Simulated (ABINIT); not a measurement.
Two runs on LiBr (Fm-3m).

```cif
data_structure
_symmetry_space_group_name_H-M 'P 1'
_symmetry_Int_Tables_number 1
_cell_length_a 3.8900
_cell_length_b 3.8900
_cell_length_c 3.8900
_cell_angle_alpha 60.000
_cell_angle_beta 60.000
_cell_angle_gamma 60.000
_cell_volume 41.62
loop_
_atom_site_label
_atom_site_type_symbol
_atom_site_fract_x
_atom_site_fract_y
_atom_site_fract_z
_atom_site_occupancy
Li1 Li 0.00000 0.00000 0.00000 1
Br2 Br 0.50000 0.50000 0.50000 1
```

The cell and positions come from the Crystallography Open Database and are kept as given unless a step says otherwise.

The first (ABINIT, G0W0 on PBE, norm-conserving files, 4×4×4 mesh, 225 bands, screening to 228.6 eV, Godby-Needs plasmon pole) moved the gap on the mesh from 4.94 eV to 7.12 eV.

**Question.** What gap does the second give (ABINIT, evGW on PBE, norm-conserving files, 4×4×4 mesh, 225 bands, screening to 228.6 eV, Godby-Needs plasmon pole, carried to self-consistency)?

8.04 eV, that is +0.92 eV from the first. Updating W too weakens the screening and widens the gap further.

The 4×4×4 mesh is coarse for this cell, which bears on the long-range parts of exchange and screening.

In the updated screening the q = 0 part is built from Kohn-Sham bands under a rigid shift, the other q from the quasiparticle levels.

Measured cost of this study's runs, whether or not they are used above (ABINIT, PBE, LiBr, 2 atoms, cutoff 33 Ha), all on 4 MPI ranks of Arm Neoverse V1, shared host:

| run | k-mesh | bands | screening cutoff | frequencies | runs | wall time |
| --- | --- | --- | --- | --- | --- | --- |
| SCF | 6×6×6 | – | – | – | 1 | 5.3 s |
| states at fixed density | 4×4×4 | 233 | – | – | 1 | 32 s |
| screening | 4×4×4 | 225 | 8.4 Ha | plasmon pole | 1 | 37 s |
| G0W0 self-energy | 4×4×4 | 225 | 8.4 Ha | plasmon pole | 1 | 19 s |
| screening, one cycle | 4×4×4 | 225 | 8.4 Ha | plasmon pole | 6 | 5.5 to 34 s each |
| evGW self-energy, one cycle | 4×4×4 | 225 | 8.4 Ha | plasmon pole | 3 | 11 min each |

Each time is that of one step. Some steps read the files of earlier runs, which need not all be listed here.

[Paths, hosts, dates, memory and timing lines, banners, echoed tables and standing remarks are left out of the program output.]

[Logs are printed without paths, hosts, clocks, repeated set-up lines and the standing remarks that a program may print on its own settings, such as how far it seeks lower states.]

[Runs of the session that timed out or met a known fault of the program may be left out.]

[Hosts, paths, dates, database ids (printed as entryN), source tags and the programs' standing remarks are cut or masked in the printed files.]

[G0W0 gaps are taken among the corrected bands and points alone; a level outside them can change the order at an edge.]

[Where the unnamed code stands beside ABINIT at settings called matched, ABINIT's density can come from a denser mesh and the files from another edition; pairs whose starting gaps differed by over 0.03 eV were left out, so agreement reads better than it is.]
